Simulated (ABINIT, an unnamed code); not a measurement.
# Quasiparticle gap of HgO (P3_121) in ABINIT

Aim: the G0W0 gap of HgO (P3_121) on PBEsol, step by step.

Calculated with ABINIT 10.8.3; PBEsol and many-body steps on it, plane waves.

Report form: the programs' logs are mostly left out.

## (1) The structure

It takes space group P3_121 (No. 152, trigonal). Conventional cell: a = 3.615 Å, b = 3.615 Å, c = 8.835 Å, α = 90.00°, β = 90.00°, γ = 120.00°. Nearest to Hg lie 2 O at 2.06 Å. O has 2 Hg at 2.06 Å nearest. Farther neighbours and most contacts between anions are not listed.

The cell and positions are those that the Materials Project relaxed with its own functionals (PBE, PBE+U or r2SCAN), kept fixed. Spin-orbit coupling is left out unless a step names it.

## (2) Ground state

This step: ABINIT 10.8.3; DFT, PBEsol, plane waves, norm-conserving pseudopotentials.

The ground-state density comes first.

Contents of run.abi:

```
acell 3*1.0 Angstrom
rprim 
  3.614986260917 0.000000000021 0.000000000000
  -1.807493130477 3.130669936275 0.000000000000
  0.000000000000 0.000000000000 8.835367634000
ntypat 2
znucl 80 8
natom 6
typat 1 1 1 2 2 2
xred 
  0.240272300000 0.240272300000 0.500000000000
  0.000000000000 0.759727700000 0.166666666667
  0.759727700000 -0.000000000000 0.833333333333
  0.540606440000 0.540606440000 0.000000000000
  0.000000000000 0.459393560000 0.666666666667
  0.459393560000 -0.000000000000 0.333333333333
pp_dirpath "pseudos"
pseudos "Hg.upf, O.upf"
ecut 36
ngkpt 6 6 4
nshiftk 1
shiftk 0 0 0
kptopt 1
chksymbreak 0
nband 46
occopt 1
tolvrs 1e-10
nstep 60
prtwf 0
optforces 0
optstress 0
indata_prefix "in"
outdata_prefix "out"
tmpdata_prefix "tmp"
```

Started as:

```sh
$ OMP_NUM_THREADS=1 mpirun -n 8 abinit run.abi > log
```

Elapsed: 57 s, on 8 MPI ranks of Arm Neoverse V2, shared host; peak memory 0.85 GiB; 7.5 min of CPU time.

Numbers from this step:

- total energy: -14937.4960 eV
- gap: 1.220 eV
- k of the valence top: 0.1667, 0, 0.5
- k of the conduction bottom: 0, 0, 0
- least direct gap: 1.362 eV

The gap is indirect, with the least direct gap 0.14 eV higher.

## (3) Bands along the symmetry lines

The cheap functional maps the bands first; the places of the edges decide which points the dearer methods must see.

Contents of run.abi:

```
acell 3*1.0 Angstrom
rprim 
  3.614986260917 0.000000000021 0.000000000000
  -1.807493130477 3.130669936275 0.000000000000
  0.000000000000 0.000000000000 8.835367634000
ntypat 2
znucl 80 8
natom 6
typat 1 1 1 2 2 2
xred 
  0.240272300000 0.240272300000 0.500000000000
  0.000000000000 0.759727700000 0.166666666667
  0.759727700000 -0.000000000000 0.833333333333
  0.540606440000 0.540606440000 0.000000000000
  0.000000000000 0.459393560000 0.666666666667
  0.459393560000 -0.000000000000 0.333333333333
pp_dirpath "pseudos"
pseudos "Hg.upf, O.upf"
ecut 36
iscf -2
irdden 1
kptopt 0
nkpt 75
kpt 
  0.00000000 0.00000000 0.00000000
  0.06250000 0.00000000 0.00000000
  0.12500000 0.00000000 0.00000000
  0.18750000 0.00000000 0.00000000
  0.25000000 0.00000000 0.00000000
  0.31250000 0.00000000 0.00000000
  0.37500000 0.00000000 0.00000000
  0.43750000 0.00000000 0.00000000
  0.50000000 0.00000000 0.00000000
  0.47916667 0.04166667 0.00000000
  0.45833333 0.08333333 0.00000000
  0.43750000 0.12500000 0.00000000
  0.41666666 0.16666666 0.00000000
  0.39583333 0.20833333 0.00000000
  0.37500000 0.25000000 0.00000000
  0.35416666 0.29166666 0.00000000
  0.33333333 0.33333333 0.00000000
  0.29166666 0.29166666 0.00000000
  0.25000000 0.25000000 0.00000000
  0.20833333 0.20833333 0.00000000
  0.16666666 0.16666666 0.00000000
  0.12500000 0.12500000 0.00000000
  0.08333333 0.08333333 0.00000000
  0.04166667 0.04166667 0.00000000
  0.00000000 0.00000000 0.00000000
  0.00000000 0.00000000 0.06250000
  0.00000000 0.00000000 0.12500000
  0.00000000 0.00000000 0.18750000
  0.00000000 0.00000000 0.25000000
  0.00000000 0.00000000 0.31250000
  0.00000000 0.00000000 0.37500000
  0.00000000 0.00000000 0.43750000
  0.00000000 0.00000000 0.50000000
  0.06250000 0.00000000 0.50000000
  0.12500000 0.00000000 0.50000000
  0.18750000 0.00000000 0.50000000
  0.25000000 0.00000000 0.50000000
  0.31250000 0.00000000 0.50000000
  0.37500000 0.00000000 0.50000000
  0.43750000 0.00000000 0.50000000
  0.50000000 0.00000000 0.50000000
  0.47916667 0.04166667 0.50000000
  0.45833333 0.08333333 0.50000000
  0.43750000 0.12500000 0.50000000
  0.41666666 0.16666666 0.50000000
  0.39583333 0.20833333 0.50000000
  0.37500000 0.25000000 0.50000000
  0.35416666 0.29166666 0.50000000
  0.33333333 0.33333333 0.50000000
  0.29166666 0.29166666 0.50000000
  0.25000000 0.25000000 0.50000000
  0.20833333 0.20833333 0.50000000
  0.16666666 0.16666666 0.50000000
  0.12500000 0.12500000 0.50000000
  0.08333333 0.08333333 0.50000000
  0.04166667 0.04166667 0.50000000
  0.00000000 0.00000000 0.50000000
  0.50000000 0.00000000 0.50000000
  0.50000000 0.00000000 0.43750000
  0.50000000 0.00000000 0.37500000
  0.50000000 0.00000000 0.31250000
  0.50000000 0.00000000 0.25000000
  0.50000000 0.00000000 0.18750000
  0.50000000 0.00000000 0.12500000
  0.50000000 0.00000000 0.06250000
  0.50000000 -0.00000000 0.00000000
  0.33333333 0.33333333 0.50000000
  0.33333333 0.33333333 0.43750000
  0.33333333 0.33333333 0.37500000
  0.33333333 0.33333333 0.31250000
  0.33333333 0.33333333 0.25000000
  0.33333333 0.33333333 0.18750000
  0.33333333 0.33333333 0.12500000
  0.33333333 0.33333333 0.06250000
  0.33333333 0.33333333 0.00000000
istwfk *1
nband 46
nbdbuf 2
tolwfr 1e-08
nstep 40
prtwf 0
prtvol 0
indata_prefix "in"
outdata_prefix "out"
tmpdata_prefix "tmp"
```

The job ended after 73 s (8 MPI ranks; peak memory 0.95 GiB).

This step gave:

| Item | Value |
| --- | --- |
| gap | 1.211 eV |
| k of the valence top | 0.1875, 0, 0.5 |
| k of the conduction bottom | 0.0625, 0, 0 |
| least direct gap | 1.328 eV |

The gap is 1.211 eV, −0.009 eV from the run before at this level.

The electronic bands at the labelled points (eV, zero at the top of the highest filled band):

```tsv
point	band 36	band 37	band 38	band 39	band 40	band 41	band 42	band 43
Γ	-1.63	-0.42	-0.14	-0.14	1.22	3.32	3.32	6.93
halfway	-1.39	-0.81	-0.41	-0.17	1.83	3.92	4.13	6.72
M	-1.29	-0.79	-0.43	-0.40	3.19	3.92	3.93	4.97
halfway	-1.33	-0.86	-0.60	-0.59	3.68	4.04	4.39	5.17
K	-2.04	-0.96	-0.57	-0.57	4.17	4.49	4.49	5.77
halfway	-1.49	-0.86	-0.54	-0.25	2.13	4.06	4.21	6.60
Γ	-1.63	-0.42	-0.14	-0.14	1.22	3.32	3.32	6.93
halfway	-1.49	-0.38	-0.35	-0.04	1.37	2.58	3.84	5.89
A	-1.39	-0.47	-0.15	-0.15	1.85	1.85	4.03	5.53
halfway	-1.36	-0.77	-0.72	-0.02	2.56	2.62	5.08	5.85
L	-1.47	-1.09	-0.54	-0.28	3.00	3.91	4.10	5.01
halfway	-1.67	-1.23	-0.71	-0.29	3.46	4.18	4.56	4.94
H	-1.84	-1.31	-1.31	-0.16	4.31	4.31	4.62	5.68
halfway	-1.35	-0.88	-0.73	-0.20	2.69	2.95	5.01	6.30
A	-1.39	-0.47	-0.15	-0.15	1.85	1.85	4.03	5.53
jump to L	-1.47	-1.09	-0.54	-0.28	3.00	3.91	4.10	5.01
halfway	-1.36	-0.87	-0.64	-0.26	3.15	3.67	4.26	4.94
M	-1.29	-0.79	-0.43	-0.40	3.19	3.92	3.93	4.97
jump to H	-1.84	-1.31	-1.31	-0.16	4.31	4.31	4.62	5.68
halfway	-1.91	-1.09	-1.04	-0.26	4.22	4.40	4.57	5.73
K	-2.04	-0.96	-0.57	-0.57	4.17	4.49	4.49	5.77
```

## (4) Empty states on the mesh, 3×3×2 mesh, 369 bands

The sums over transitions need many empty states on a uniform mesh; this step solves for them.

Contents of run.abi:

```
acell 3*1.0 Angstrom
rprim 
  3.614986260917 0.000000000021 0.000000000000
  -1.807493130477 3.130669936275 0.000000000000
  0.000000000000 0.000000000000 8.835367634000
ntypat 2
znucl 80 8
natom 6
typat 1 1 1 2 2 2
xred 
  0.240272300000 0.240272300000 0.500000000000
  0.000000000000 0.759727700000 0.166666666667
  0.759727700000 -0.000000000000 0.833333333333
  0.540606440000 0.540606440000 0.000000000000
  0.000000000000 0.459393560000 0.666666666667
  0.459393560000 -0.000000000000 0.333333333333
pp_dirpath "pseudos"
pseudos "Hg.upf, O.upf"
ecut 36
ngkpt 3 3 2
nshiftk 1
shiftk 0 0 0
kptopt 1
chksymbreak 0
iscf -2
irdden 1
istwfk *1
nband 369
nbdbuf 32
tolwfr 1e-09
nstep 60
prtvol 0
indata_prefix "in"
outdata_prefix "out"
tmpdata_prefix "tmp"
```

The job ended after 2.6 min (8 MPI ranks; peak memory 0.85 GiB).

This step gave:

```
gap                                                           : 1.331 eV
k of the valence top                                          : 0.3333, 0, 0.5
k of the conduction bottom                                    : 0, 0, 0
least direct gap                                              : 1.362 eV
k points computed                                             : 6
lowest point of the top converged band, above the valence top : 111.2540 eV
```

On this mesh the gap is 1.331 eV. The earlier step found 1.220 eV, so this mesh misses an edge.

## (5) Screening, 3×3×2 mesh, 337 bands, screening to 217.7 eV

The RPA dielectric matrix is built and inverted for each q.

This step: RPA screening on PBEsol, plane waves, norm-conserving pseudopotentials.

run.abi, as its differences from that of step 4:

```diff
@@ -24,10 +24,11 @@
 chksymbreak 0
-iscf -2
-irdden 1
 istwfk *1
-nband 369
-nbdbuf 32
-tolwfr 1e-09
-nstep 60
-prtvol 0
+occopt 1
+irdwfk 1
+optdriver 3
+nband 337
+ecuteps 8
+inclvkb 2
+awtr 1
+symchi 1
 indata_prefix "in"
```

It took 3.8 min on 8 MPI ranks; peak memory 4 GiB; 30 min of CPU time.

This step gave:

```
ε∞ with local fields, on this mesh, along the program's q direction : 5.622
the same without local fields                                       : 6.709
plasma frequency                                                    : 32.80 eV
plane waves in the screening matrix                                 : 771
```

Local fields lower ε∞ by 16 %. On a Γ-centred mesh this coarse the value itself is usually too large, while a short band sum pulls it down.

## (6) Self-energy, 3×3×2 mesh, 337 bands, screening to 217.7 eV

The self-energy is evaluated for the states that the input lists, and the levels follow from it, in one-shot runs by the linearised quasiparticle equation.

This step: G0W0 on PBEsol, plane waves, norm-conserving pseudopotentials.

run.abi, as its differences from that of step 5:

```diff
@@ -27,8 +27,17 @@
 irdwfk 1
-optdriver 3
+optdriver 4
 nband 337
+gwcalctyp 0
+ecutsigx 36
+symsigma 1
+nkptgw 2
+kptgw 
+  0.3333333333 0.0000000000 0.5000000000
+  0.0000000000 0.0000000000 0.0000000000
+bdgw 
+  38 41
+  38 42
 ecuteps 8
-inclvkb 2
-awtr 1
-symchi 1
+irdscr 1
+ppmodel 1
 indata_prefix "in"
```

Run time: 81 s. Hardware: 8 MPI ranks; peak memory 4 GiB.

Numbers from this step:

| Quantity | Value |
| --- | --- |
| G0W0 gap on the points computed | 2.347 eV |
| starting gap on the mesh | 1.331 eV |
| k of the valence top | 0, 0, 0 |
| k of the conduction bottom | 0, 0, 0 |
| Z at the valence top | 0.773 |
| Z at the conduction bottom | 0.798 |
| least direct G0W0 gap on the computed points | 2.347 eV |

The gap on the mesh goes from 1.33 eV to 2.35 eV, a correction of +1.02 eV. The start differs from the 1.22 eV found before because the two sample other k points.

Limits: finite bands, cutoff and mesh; d shell near the gap, gap tends to lie low; no spin-orbit coupling; coarse k mesh. v1 is the top filled band, c1 the lowest empty one. The levels before and after the correction (eV, zero at the valence-band top of each column):

```tsv
	conduction bottom	valence top
Kohn-Sham	1.33	0.00
G0W0	2.35	0.00
```

```tsv
	level	energy (eV)
Kohn-Sham	Γ v2-v1	-0.030
Kohn-Sham	Γ c1	1.331
Kohn-Sham	Γ c2-c3	3.431
G0W0	Γ v2-v1	0.000
G0W0	Γ c1	2.347
G0W0	Γ c2-c3	4.494
```

## (7) Where the time went

Times are wall times on 8 MPI ranks of Arm Neoverse V2, shared host, good to a factor of about two.

```tsv
step	time	share	memory (GiB)
ground state	57 s	9 %	0.85
bands along the symmetry lines	73 s	12 %	0.95
empty states on the mesh	2.6 min	27 %	0.85
screening	3.8 min	38 %	4.0
self-energy	81 s	14 %	4.0
```

## (8) Results

| Property | Result |
| --- | --- |
| PBEsol gap | 1.21 eV, indirect |
| G0W0 gap on the mesh | 2.35 eV |
| G0W0 gap over the zone (rigid shift) | 2.23 eV |
| GW settings | 3×3×2 mesh, 337 bands, screening to 217.7 eV, Godby-Needs plasmon pole |
| known limits | not at the basis limit; d shell near the gap, gap tends to lie low; no spin-orbit coupling; coarse k mesh |

G0W0 moves the gap on the mesh from 1.33 eV to 2.35 eV (+1.02 eV), with Z of 0.77 and 0.80 at the edges. The mesh misses the band edges by 0.12 eV in all; a rigid shift gives 2.23 eV for the zone. Local fields lower the RPA ε∞ on this mesh from 6.71 to 5.62; a Γ-centred mesh this coarse tends to raise both, most where the direct gap is narrow, while a short band sum lowers them. Only 2 of the mesh's irreducible points were corrected, so a valley elsewhere could overtake. Bands and cutoff are finite, so the gap is not at the basis limit. The miss can reach some tenths of an eV and take either sign; the mesh is an error of its own. In the G0W0 run levels were corrected at 2 k points alone, so a gap called «on the mesh» is the least over those, and an edge elsewhere would be missed. A denser mesh or path gives a starting gap of 1.21 eV: the GW mesh misses a band edge, so its gaps are not the fundamental one. The 3×3×2 mesh is coarse for this cell, which bears on the long-range parts of exchange and screening. A d shell, filled or nearly so, lies near the gap. One-shot GW converges very slowly in bands there, not always from below, and on a semilocal start the gap tends to come out low; starts rich in exact exchange can overshoot instead. The many-body steps are scalar-relativistic: spin-orbit coupling is not in them.

[Paths, hosts, dates, memory and timing lines, banners, echoed tables and standing remarks are left out of the program output.]

[Logs are printed without paths, hosts, clocks, repeated set-up lines and the standing remarks that a program may print on its own settings, such as how far it seeks lower states.]

[Runs of the session that timed out or met a known fault of the program may be left out.]

[Hosts, paths, dates, database ids (printed as entryN), source tags and the programs' standing remarks are cut or masked in the printed files.]

[G0W0 gaps are taken among the corrected bands and points alone; a level outside them can change the order at an edge.]

[Where the unnamed code stands beside ABINIT at settings called matched, ABINIT's density can come from a denser mesh and the files from another edition; pairs whose starting gaps differed by over 0.03 eV were left out, so agreement reads better than it is.]
